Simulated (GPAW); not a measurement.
# Ge K-edge XANES of Mg2Ge (Fm-3m), part 2 of 2

Aim: the near-edge shape at the Ge K edge of Mg2Ge (Fm-3m), and what the core hole does to it.

GPAW 26.7.0; X-ray absorption from dipole matrix elements to empty bands, plane-wave PAW LDA.

So far. Step 2 (The field without a hole): The mesh shows a gap of only 0.26 eV, so the system is treated as a metal and the core electron is put at the Fermi level (neutral cell). Step 3 (Spectrum without a core hole, Ge atom 1): Main maxima below 29 eV (height): 7.2 eV (1.45), 13.6 eV (1.06) and 19.8 eV (1.36). A K edge sees empty p states on the absorber.

The database entry behind the starting cell differs from later determinations by our own check (0.1 to 0.3 % short, probably kX units), so it need not match the best structure at ambient conditions.

## 5. Spectrum with XCH, Ge atom 1

The holes are 6.4 Å apart. In GPAW the data set carries the hole's charge, so charge=0 means a charged cell and charge=-1 a neutral one. The excited electron is kept in the cell, where it fills the lowest empty states and screens the hole. After the field has converged, empty bands are computed with the density fixed and the dipole matrix elements are summed.

xas.py

```python
import numpy as np
from ase import Atoms
from ase.parallel import parprint, paropen
from gpaw import GPAW, PW, FermiDirac, Mixer, MixerDif, setup_paths
from gpaw.test import gen
setup_paths.insert(0, '.')
gen('Ge', name='fch1s', xcname='LDA', corehole=(1, 0, 1), write_xml=True)
from gpaw.mpi import world
world.barrier()

atoms = Atoms('Ge4Mg8',
    cell=[[-6.378, 0, 0],
     [0, 0, 6.378],
     [0, 6.378, 0]],
    scaled_positions=[[0, 0, 0],
     [0, 0.5, 0.5],
     [0.5, 0, 0.5],
     [0.5, 0.5, 0],
     [0.25, 0.75, 0.75],
     [0.25, 0.25, 0.25],
     [0.75, 0.75, 0.25],
     [0.75, 0.25, 0.75],
     [0.75, 0.25, 0.25],
     [0.75, 0.75, 0.75],
     [0.25, 0.25, 0.75],
     [0.25, 0.75, 0.25]],
    pbc=True)
atoms.calc = calc = GPAW(legacy_gpaw=True, mode=PW(430, force_complex_dtype=True), xc='LDA', setups={0: 'fch1s'},
    kpts={'size': (4, 4, 4), 'gamma': True}, occupations=FermiDirac(0.1),
    charge=-1, mixer=Mixer(0.1, 5, 50), maxiter=150,
    convergence={'density': 0.0001, 'eigenstates': 1e-6}, txt='scf.txt')
energy = atoms.get_potential_energy() + calc.get_reference_energy()
ef = calc.get_fermi_level()
out = dict(energy=energy, fermi=ef, forces=atoms.get_forces().tolist())
parprint(f'all-electron energy {energy:.4f} eV, Fermi level {ef:.4f} eV')
ev = np.array([[calc.get_eigenvalues(k, s) for k in range(len(calc.get_ibz_k_points()))] for s in range(calc.get_number_of_spins())])
out['homo'], out['lumo'], out['counts'] = ev[ev < ef].max(), ev[ev > ef].min(), sorted(set((ev < ef).sum((0, 2)).tolist()))
out['filled'] = (ev[:, 0] < ef).sum(1).tolist()

from ase.units import Ha
from gpaw.xas import dipole_matrix_elements
nb = int(calc.get_number_of_electrons() / 2) + 157
top, nb = nb, nb + 8 + nb // 12
nscf = calc.fixed_density(kpts={'size': (4, 4, 4), 'gamma': True}, nbands=nb,
    convergence={'bands': top, 'eigenstates': 5e-3}, maxiter=60, txt='nscf.txt')
cell = atoms.cell.array
ops = [cell.T @ U.T @ np.linalg.inv(cell.T) for U in nscf.wfs.kd.symmetry.op_scc]
E = np.arange(-6, 34, 0.1)
fwhm = np.interp(E, [4, 25], [1.96, 3.5])
Y, X, zero, highest = 0, 0, 1e9, 1e9
for spin in range(nscf.get_number_of_spins()):
    wfs = nscf.wfs
    mine = wfs.bd.get_slice()  # this rank's bands
    A = dipole_matrix_elements(wfs.setups[0])
    eps = np.zeros((wfs.kd.nibzkpts, nb))
    d = np.zeros((3, A.shape[1], wfs.kd.nibzkpts, nb), complex)
    for kpt in wfs.kpt_u:
        if kpt.s == spin and 0 in kpt.P_ani:
            eps[kpt.k, mine] = kpt.eps_n * Ha
            d[:, :, kpt.k, mine] = (kpt.weight * wfs.nspins / 2) ** 0.5 * np.inner(A, kpt.P_ani[0])
    world.sum(eps)
    world.sum(d)
    T = np.einsum('amkn,bmkn->abkn', d, d.conj()).real
    T = sum(np.einsum('ai,ijkn,bj->abkn', R, T, R) for R in ops) / len(ops)
    empty = eps > ef
    zero, highest = min(zero, eps[empty].min()), min(highest, eps[:, top - 1].min())
    lines = [(eps, T, empty)] if spin == 0 else lines + [(eps, T, empty)]
for eps, T, empty in lines:
    f = np.einsum('aakn->akn', T).reshape(3, -1)
    x = eps.ravel() - zero
    w = np.interp(x, E, fwhm) / 2.35482
    g = np.exp(-0.5 * ((E[:, None] - x) / w) ** 2) / (w * (2 * np.pi) ** 0.5)
    Y = Y + (f * empty.ravel()) @ g.T
    X = X + (f * ~empty.ravel()) @ g.T
out.update(E=E.round(2).tolist(), xas=Y.tolist(), xes=X.tolist(), zero=zero, valid=highest - zero, nk=len(eps), nb=nb)
for i in range(0, len(E), 10):
    parprint(f'{E[i]:7.2f}', *(f'{v:10.3e}' for v in Y[:, i]))
import json
with paropen('out.json', 'w') as f:
    json.dump(out, f)
```

The run is started by

```sh
$ OMP_NUM_THREADS=1 mpirun -n 4 gpaw python xas.py
```

Numbers of over 12 decimals in the logs are rounded to 6 here.

What it wrote:

```text
Input parameters:
  charge: -1
  convergence: {density: 0.0001,
                eigenstates: 1e-06}
  kpts: {gamma: True,
         size: (4, 4, 4)}
  maxiter: 150
  mixer: {backend: pulay,
          beta: 0.1,
          method: separate,
          nmaxold: 5,
          weight: 50}
  mode: {ecut: 430.0,
         force_complex_dtype: True,
         name: pw}
  occupations: {fixmagmom: False,
                name: fermi-dirac,
                width: 0.1}
  setups: {0: fch1s}

Initialize ...

[... PAW data sets ...]

Reference energy: -260362.723850  # eV

Spin-paired calculation

[... convergence settings ...]
Symmetries present (total): 48
  [... symmetry matrices ...]

64 k-points: 4 x 4 x 4 Monkhorst-Pack grid + [1/8,1/8,1/8]
10 k-points in the irreducible part of the Brillouin zone
       k-points in crystal coordinates                weights
   0:     0.00000000    0.00000000    0.00000000          1/64
   1:     0.25000000    0.00000000    0.00000000          6/64
   2:     0.25000000    0.25000000    0.00000000         12/64
   3:     0.25000000    0.25000000    0.25000000          8/64
   4:     0.50000000    0.00000000    0.00000000          3/64
   5:     0.50000000    0.25000000    0.00000000         12/64
   6:     0.50000000    0.25000000    0.25000000         12/64
   7:     0.50000000    0.50000000    0.00000000          3/64
   8:     0.50000000    0.50000000    0.25000000          6/64
   9:     0.50000000    0.50000000    0.50000000          1/64

Wave functions: Plane wave expansion
  Cutoff energy: 430.000 eV
  Number of coefficients (min, max): 5222, 5294
  Pulay-stress correction: 0.000000 eV/Ang^3 (de/decut=0.000000)
  Using FFTW library
  Wavefunction extrapolation:
    Improved wavefunction reuse through dual PAW basis

Occupation numbers: Fermi-Dirac:
  width: 0.1000  # eV

Eigensolver
   Davidson(niter=2)

Densities:
  Coarse grid: 32*32*32 grid
  Fine grid: 64*64*64 grid
  Total Charge: 0.000000

Density mixing:
  Method: separate
  Backend: pulay
  Linear mixing parameter: 0.1
  old densities: 5
  Width of damping distribution: 1.1
  Damping of long wavelength oscillations: 50

[... Hamiltonian set-up ...]
Number of atoms: 12
Number of atomic orbitals: 80
Number of bands in calculation: 63
Number of valence electrons: 97
Bands to converge: occupied

... initialized

Initializing position-dependent things.

Density initialized from atomic densities
Creating initial wave functions:
  63 bands from LCAO basis set

          Mg      Mg
        Mg      Mg

                     Ge
          MGe     Mg
        Mg      Mg

             Ge
                   Ge

Atomic positions and initial magnetic moments

Positions:
   0 Ge     0.000000    0.000000    0.000000    ( 0.0000,  0.0000,  0.0000)
   1 Ge     0.000000    3.189000    3.189000    ( 0.0000,  0.0000,  0.0000)
   2 Ge    -3.189000    3.189000    0.000000    ( 0.0000,  0.0000,  0.0000)
   3 Ge    -3.189000    0.000000    3.189000    ( 0.0000,  0.0000,  0.0000)
   4 Mg    -1.594500    4.783500    4.783500    ( 0.0000,  0.0000,  0.0000)
   5 Mg    -1.594500    1.594500    1.594500    ( 0.0000,  0.0000,  0.0000)
   6 Mg    -4.783500    1.594500    4.783500    ( 0.0000,  0.0000,  0.0000)
   7 Mg    -4.783500    4.783500    1.594500    ( 0.0000,  0.0000,  0.0000)
   8 Mg    -4.783500    1.594500    1.594500    ( 0.0000,  0.0000,  0.0000)
   9 Mg    -4.783500    4.783500    4.783500    ( 0.0000,  0.0000,  0.0000)
  10 Mg    -1.594500    4.783500    1.594500    ( 0.0000,  0.0000,  0.0000)
  11 Mg    -1.594500    1.594500    4.783500    ( 0.0000,  0.0000,  0.0000)

Unit cell:
           periodic     x           y           z      points  spacing
  1. axis:    yes   -6.378000    0.000000    0.000000    32     0.1993
  2. axis:    yes    0.000000    0.000000    6.378000    32     0.1993
  3. axis:    yes    0.000000    6.378000    0.000000    32     0.1993

  Lengths:   6.378000   6.378000   6.378000
  Angles:   90.000000  90.000000  90.000000

Effective grid spacing dv^(1/3) = 0.1993

iter:   1   -52.420699
iter:   2   -51.039932   -1.02  -1.17
iter:   3   -49.381927   -1.06  -1.23
iter:   4   -49.260812   -2.02  -1.45
iter:   5   -49.229518   -2.45  -1.69
iter:   6   -49.207004   -3.13  -2.14
iter:   7   -49.197960c  -3.90  -2.72
iter:   8   -49.198528c  -4.71  -3.10
iter:   9   -49.197295c  -4.92  -3.12
iter:  10   -49.197309c  -5.92  -3.85
iter:  11   -49.197300c  -6.84c -3.85
iter:  12   -49.197304c  -7.74c -4.05c

Converged after 12 iterations.

Dipole moment: (0.000000, -0.000000, -0.000000) |e|*Ang

Energy contributions relative to reference atoms: (reference = -260362.723850)

Kinetic:        +54.634485
Potential:      -40.722407
External:        +0.000000
XC:             -62.513897
Entropy (-ST):   -0.098542
Local:           -0.546215
SIC:             +0.000000
--------------------------
Free energy:    -49.246575
Extrapolated:   -49.197304

Showing only first 2 kpts
 Kpt  Band  Eigenvalues  Occupancy
  0    46      4.07403    1.99988
  0    47      4.07403    1.99988
  0    48      4.25100    1.99929
  0    49      4.41697    1.99627

  1    46      3.62409    2.00000
  1    47      3.62409    2.00000
  1    48      4.83524    1.78157
[...]
Fermi level: 5.04511

No gap
No difference between direct/indirect transitions

Forces in eV/Ang:
  0 Ge   -0.00000    0.00000    0.00000
  1 Ge    0.00000    0.00000    0.00000
  2 Ge    0.00000    0.00000   -0.00000
  3 Ge   -0.00000    0.00000    0.00000
  4 Mg   -0.18036   -0.18036   -0.18036
  5 Mg   -0.18036    0.18036    0.18036
  6 Mg    0.18036    0.18036   -0.18036
  7 Mg    0.18036   -0.18036    0.18036
  8 Mg    0.18036    0.18036    0.18036
  9 Mg    0.18036   -0.18036   -0.18036
 10 Mg   -0.18036   -0.18036    0.18036
 11 Mg   -0.18036    0.18036   -0.18036
Scalar-relativistic atomic LDA calculation for Ge (Germanium, Z=32)
Core hole in 1s state (1s occupation: 1.0)
600 radial gridpoints.
|------------------------------------------------|
|------------------------------------------------|
[... the atom generator's iteration count ...]

Energy contributions:
-------------------------
Kinetic:    +1710.844898
XC:           -67.597811
Potential:  -3329.726068
-------------------------
Total:      -1686.478981

state      eigenvalue         ekin         rmax
-----------------------------------------------
1s^1.0 :  -416.103699   523.355709        0.031
2s^2.0 :   -53.782400   103.896801        0.173
2p^6.0 :   -48.117020   102.755257        0.137
3s^2.0 :    -7.160435    24.110857        0.528
3p^6.0 :    -5.251718    22.074494        0.522
3d^10.0:    -1.883494    17.161147        0.474
4s^2.0 :    -0.854104     3.249899        1.605
4p^2.0 :    -0.499182     2.192049        1.892
-----------------------------------------------
(units: Bohr and Hartree)

Generating PAW setup
Kinetic energy of the core from tauc = 1717.033517
Cutoffs:
rc(s)=1.900
rc(p)=1.900
rc(d)=1.900
rc(vbar)=1.710
rc(comp)=1.900
rc(nct)=1.900

Kinetic energy of the core states: 1699.961004
Charge: 1.0
Core electrons: 27.0
Valence electrons: 4.0
Pseudo-core charge: 1.602677
Shape function alpha=2.770
Pseudo-electron charge 5.996832
state    eigenvalue         norm
--------------------------------
4s(2) :    -0.854104     1.171742
*s    :     0.145896
4p(2) :    -0.499182     1.025335
*p    :     0.500818
*d    :     0.000000
--------------------------------

Diagonalizing with gridspacing h=0.050

state   all-electron     PAW
-------------------------------
4s:      -0.854104    -0.854489
4p:      -0.499182    -0.499521
*d:                   -0.122195
*f:                   -0.020524
-------------------------------
all-electron energy -260411.9212 eV, Fermi level 5.0451 eV
[...]
31.00  8.718e-08  8.718e-08  8.718e-08
  32.00  8.744e-08  8.744e-08  8.744e-08
  33.00  9.032e-08  9.032e-08  9.032e-08
```

It took 55 s on 4 MPI ranks of Intel Xeon Platinum 8488C (Sapphire Rapids), shared host; peak memory 0.34 GiB.

The Ge K spectrum, Ge atom 1, excited-electron core hole (neutral cell) (energy from the lowest empty level; intensity scaled to a mean of 1 over the first 20 eV):

| E (eV) | intensity |
| --- | --- |
| -2.0 | 0.00 |
| -1.4 | 0.02 |
| -0.8 | 0.07 |
| -0.2 | 0.21 |
| 0.4 | 0.42 |
| 1.0 | 0.64 |
| 1.6 | 0.82 |
| 2.2 | 0.98 |
| 2.8 | 1.09 |
| 3.4 | 1.15 |
| 4.0 | 1.25 |
| 4.6 | 1.36 |
| 5.2 | 1.39 |
| 5.8 | 1.36 |
| 6.4 | 1.27 |
| 7.0 | 1.06 |
| 7.6 | 0.78 |
| 8.2 | 0.61 |
| 8.8 | 0.63 |
| 9.4 | 0.78 |
| 10.0 | 0.92 |
| 10.6 | 1.00 |
| 11.2 | 1.01 |
| 11.8 | 0.98 |
| 12.4 | 0.94 |
| 13.0 | 0.93 |
| 13.6 | 0.95 |
| 14.2 | 0.99 |
| 14.8 | 1.04 |
| 15.4 | 1.09 |
| 16.0 | 1.11 |
| 16.6 | 1.11 |
| 17.2 | 1.10 |
| 17.8 | 1.10 |
| 18.4 | 1.10 |
| 19.0 | 1.06 |
| 19.6 | 0.98 |
| 20.2 | 0.86 |
| 20.8 | 0.73 |
| 21.4 | 0.61 |
| 22.0 | 0.53 |
| 22.6 | 0.49 |
| 23.2 | 0.48 |
| 23.8 | 0.48 |
| 24.4 | 0.49 |
| 25.0 | 0.49 |
| 25.6 | 0.49 |
| 26.2 | 0.50 |
| 26.8 | 0.52 |
| 27.4 | 0.54 |
| 28.0 | 0.56 |
| 28.6 | 0.58 |
| 29.2 | 0.60 |
| 29.8 | 0.61 |
| 30.4 | 0.62 |

Main maxima below 29 eV (height): 5.2 eV (1.39), 11.0 eV (1.01) and 16.2 eV (1.11). 

## 6. Reference energy of the supercell

The cutoff changes for the next run, so it gets a reference energy of its own.

scf.py

```python
import numpy as np
from ase import Atoms
from ase.parallel import parprint, paropen
from gpaw import GPAW, PW, FermiDirac, Mixer, MixerDif, setup_paths
from gpaw.test import gen
setup_paths.insert(0, '.')
gen('Ge', name='nch1s', xcname='LDA', corehole=(1, 0, 0), write_xml=True)
from gpaw.mpi import world
world.barrier()

atoms = Atoms('Ge4Mg8',
    cell=[[-6.378, 0, 0],
     [0, 0, 6.378],
     [0, 6.378, 0]],
    scaled_positions=[[0, 0, 0],
     [0, 0.5, 0.5],
     [0.5, 0, 0.5],
     [0.5, 0.5, 0],
     [0.25, 0.75, 0.75],
     [0.25, 0.25, 0.25],
     [0.75, 0.75, 0.25],
     [0.75, 0.25, 0.75],
     [0.75, 0.25, 0.25],
     [0.75, 0.75, 0.75],
     [0.25, 0.25, 0.75],
     [0.25, 0.75, 0.25]],
    pbc=True)
atoms.calc = calc = GPAW(legacy_gpaw=True, mode=PW(160, force_complex_dtype=True), xc='LDA', setups={0: 'nch1s'},
    kpts={'size': (4, 4, 4), 'gamma': True}, occupations=FermiDirac(0.1),
    charge=0, mixer=Mixer(0.1, 5, 50), maxiter=150,
    convergence={'density': 0.0001, 'eigenstates': 1e-6}, txt='scf.txt')
energy = atoms.get_potential_energy() + calc.get_reference_energy()
ef = calc.get_fermi_level()
out = dict(energy=energy, fermi=ef, forces=atoms.get_forces().tolist())
parprint(f'all-electron energy {energy:.4f} eV, Fermi level {ef:.4f} eV')
ev = np.array([[calc.get_eigenvalues(k, s) for k in range(len(calc.get_ibz_k_points()))] for s in range(calc.get_number_of_spins())])
out['homo'], out['lumo'], out['counts'] = ev[ev < ef].max(), ev[ev > ef].min(), sorted(set((ev < ef).sum((0, 2)).tolist()))
out['filled'] = (ev[:, 0] < ef).sum(1).tolist()
import json
with paropen('out.json', 'w') as f:
    json.dump(out, f)
```

The run is started by

```sh
$ OMP_NUM_THREADS=1 mpirun -n 4 gpaw python scf.py
```

What it wrote:

```text
Input parameters:
  convergence: {density: 0.0001,
                eigenstates: 1e-06}
  kpts: {gamma: True,
         size: (4, 4, 4)}
  maxiter: 150
  mixer: {backend: pulay,
          beta: 0.1,
          method: separate,
          nmaxold: 5,
          weight: 50}
  mode: {ecut: 160.0,
         force_complex_dtype: True,
         name: pw}
  occupations: {fixmagmom: False,
                name: fermi-dirac,
[...]
4s(2) :    -0.438785     1.111852
*s    :     0.561215
4p(2) :    -0.148734     1.010717
*p    :     0.851266
*d    :     0.000000
--------------------------------

Diagonalizing with gridspacing h=0.050

state   all-electron     PAW
-------------------------------
4s:      -0.438785    -0.439067
4p:      -0.148734    -0.148919
*d:                    0.033272
*f:                    0.068661
-------------------------------
all-electron energy -271523.2977 eV, Fermi level 4.4498 eV
[key lines of the parts left out:]
Converged after 9 iterations.
Dipole moment: (0.000000, -0.000000, -0.000000) |e|*Ang
Free energy:    -34.200466
Fermi level: 4.44982
```

Run time: 7 s. Hardware: 4 MPI ranks; peak memory 0.18 GiB.

The run finished; it serves as a test, and its numbers are not taken as the result.

## 7. Spectrum with XCH, Ge atom 1

This attempt departs from the first core-hole run: cutoff (eV) to 160.

Changes to xas.py since step 5:

```diff
@@ -27,3 +27,3 @@
     pbc=True)
-atoms.calc = calc = GPAW(legacy_gpaw=True, mode=PW(430, force_complex_dtype=True), xc='LDA', setups={0: 'fch1s'},
+atoms.calc = calc = GPAW(legacy_gpaw=True, mode=PW(160, force_complex_dtype=True), xc='LDA', setups={0: 'fch1s'},
     kpts={'size': (4, 4, 4), 'gamma': True}, occupations=FermiDirac(0.1),
@@ -43,3 +43,3 @@
 top, nb = nb, nb + 8 + nb // 12
-nscf = calc.fixed_density(kpts={'size': (4, 4, 4), 'gamma': True}, nbands=nb,
+nscf = calc.fixed_density(kpts={'size': (3, 3, 3), 'gamma': True}, nbands=nb,
     convergence={'bands': top, 'eigenstates': 5e-3}, maxiter=60, txt='nscf.txt')
```

The run is started by

```sh
$ OMP_NUM_THREADS=1 mpirun -n 4 gpaw python xas.py
```

What it wrote:

```text
Input parameters:
  charge: -1
  convergence: {density: 0.0001,
                eigenstates: 1e-06}
  kpts: {gamma: True,
         size: (4, 4, 4)}
  maxiter: 150
  mixer: {backend: pulay,
          beta: 0.1,
          method: separate,
          nmaxold: 5,
          weight: 50}
  mode: {ecut: 160.0,
         force_complex_dtype: True,
         name: pw}
  occupations: {fixmagmom: False,
[...]
*p    :     0.500818
*d    :     0.000000
--------------------------------

Diagonalizing with gridspacing h=0.050

state   all-electron     PAW
-------------------------------
4s:      -0.854104    -0.854489
4p:      -0.499182    -0.499521
*d:                   -0.122195
*f:                   -0.020524
-------------------------------
all-electron energy -260406.8265 eV, Fermi level 5.0554 eV
[...]
32.00  8.852e-08  8.852e-08  8.852e-08
  33.00  9.243e-08  9.243e-08  9.243e-08
[key lines of the parts left out:]
Converged after 11 iterations.
Dipole moment: (0.000000, -0.000000, -0.000000) |e|*Ang
Free energy:    -44.151903
Fermi level: 5.05544
```

Wall time 13 s (4 MPI ranks); peak memory 0.22 GiB; 49 s of CPU time.

The run finished. A setting was moved off its sound value on purpose, so it serves as a test and not as the result.

The fault put into the input: the cutoff is far too low.

This run also has another mesh (3×3×3 against 4×4×4), so the 7 % r.m.s. difference can't be laid on the changed setting alone. The highest intensity below 24 eV goes from 5.2 eV (1.39) to 4.4 eV (1.43).

| E (eV) | first run | this run |
| --- | --- | --- |
| -2.0 | 0.00 | 0.00 |
| -0.5 | 0.13 | 0.10 |
| 1.0 | 0.64 | 0.69 |
| 2.5 | 1.04 | 0.93 |
| 4.0 | 1.25 | 1.38 |
| 5.5 | 1.38 | 1.27 |
| 7.0 | 1.06 | 1.13 |
| 8.5 | 0.61 | 0.58 |
| 10.0 | 0.92 | 0.83 |
| 11.5 | 0.99 | 1.12 |
| 13.0 | 0.93 | 0.84 |
| 14.5 | 1.01 | 1.03 |
| 16.0 | 1.11 | 1.15 |
| 17.5 | 1.10 | 1.06 |
| 19.0 | 1.06 | 1.11 |
| 20.5 | 0.79 | 0.83 |
| 22.0 | 0.53 | 0.51 |
| 23.5 | 0.48 | 0.48 |
| 25.0 | 0.49 | 0.52 |
| 26.5 | 0.51 | 0.51 |
| 28.0 | 0.56 | 0.57 |
| 29.5 | 0.61 | 0.61 |

## 8. With and without the hole

Both curves are counted from their own zero, so only the shift of weight within the empty states shows.

| E (eV) | no hole | XCH |
| --- | --- | --- |
| -2.0 | 0.00 | 0.00 |
| -1.0 | 0.00 | 0.05 |
| 0.0 | 0.05 | 0.28 |
| 1.0 | 0.28 | 0.64 |
| 2.0 | 0.60 | 0.93 |
| 3.0 | 0.82 | 1.11 |
| 4.0 | 1.02 | 1.25 |
| 5.0 | 1.15 | 1.39 |
| 6.0 | 1.21 | 1.34 |
| 7.0 | 1.44 | 1.06 |
| 8.0 | 1.20 | 0.65 |
| 9.0 | 0.75 | 0.67 |
| 10.0 | 0.79 | 0.92 |
| 11.0 | 0.93 | 1.01 |
| 12.0 | 0.96 | 0.97 |
| 13.0 | 1.03 | 0.93 |
| 14.0 | 1.05 | 0.97 |
| 15.0 | 1.02 | 1.06 |
| 16.0 | 1.14 | 1.11 |
| 17.0 | 1.25 | 1.10 |
| 18.0 | 1.26 | 1.10 |
| 19.0 | 1.31 | 1.06 |
| 20.0 | 1.35 | 0.90 |
| 21.0 | 1.20 | 0.68 |
| 22.0 | 0.91 | 0.53 |
| 23.0 | 0.67 | 0.48 |
| 24.0 | 0.59 | 0.49 |
| 25.0 | 0.57 | 0.49 |
| 26.0 | 0.55 | 0.50 |
| 27.0 | 0.55 | 0.52 |
| 28.0 | 0.59 | 0.56 |
| 29.0 | 0.66 | 0.60 |
| 30.0 | 0.69 | 0.61 |

With each curve scaled to its own mean, the area from −2 to 6 eV with the hole is 6.3 against 4.5, and the centre of weight from −1 to 20 eV moves by -0.9 eV: the hole pulls the absorber's empty states down.

## 9. Outcome

```yaml
absorber_and_edge: Ge K, atom 1 of the ground-state input (counted from 1)
surroundings: 8 Mg at 2.76 Å (cubic, site symmetry m-3m)
highest_intensity_below_24_ev: 5.2 eV above the zero, height 1.39
```

In words: The Ge K edge of atom 1, with 8 Mg at 2.76 Å (cubic, site symmetry m-3m), has its highest intensity of the first 24 eV at 5.2 eV above the zero, 1.4 times the mean level of the first 20 eV (Gaussian full width 1.96 eV up to 4 eV, rising linearly to 3.5 eV at 25 eV). With each curve scaled to its own mean, the area from −2 to 6 eV with the hole is 6.3 against 4.5, and the centre of weight from −1 to 20 eV moves by -0.9 eV: the hole pulls the absorber's empty states down. The script folds with a Gaussian, whereas the core hole's own line is a Lorentzian, so the onset is too steep and the first peak too high. The holes are only 6.4 Å apart, so the shape is probably not converged with cell size; no larger cell was run here. The structure is a published determination, not relaxed.

[Banner, clock and machine lines of the logs are left out without a mark of their own.]

[Logs are printed without paths, hosts, clocks, repeated set-up lines and the standing remarks that a program may print on its own settings, such as how far it seeks lower states.]

[Hosts, paths, dates, database ids (printed as entryN), source tags and the programs' standing remarks are cut or masked in the printed files.]

[Lists of maxima count a maximum above −3 eV only where it reaches 4 % of the highest in the window and stands out from its surroundings by 2 % of it (1.5 % where it reaches 55 %); shoulders and weaker maxima are passed over, and of the rest the first, up to two pre-edge ones and the few strongest are named.]
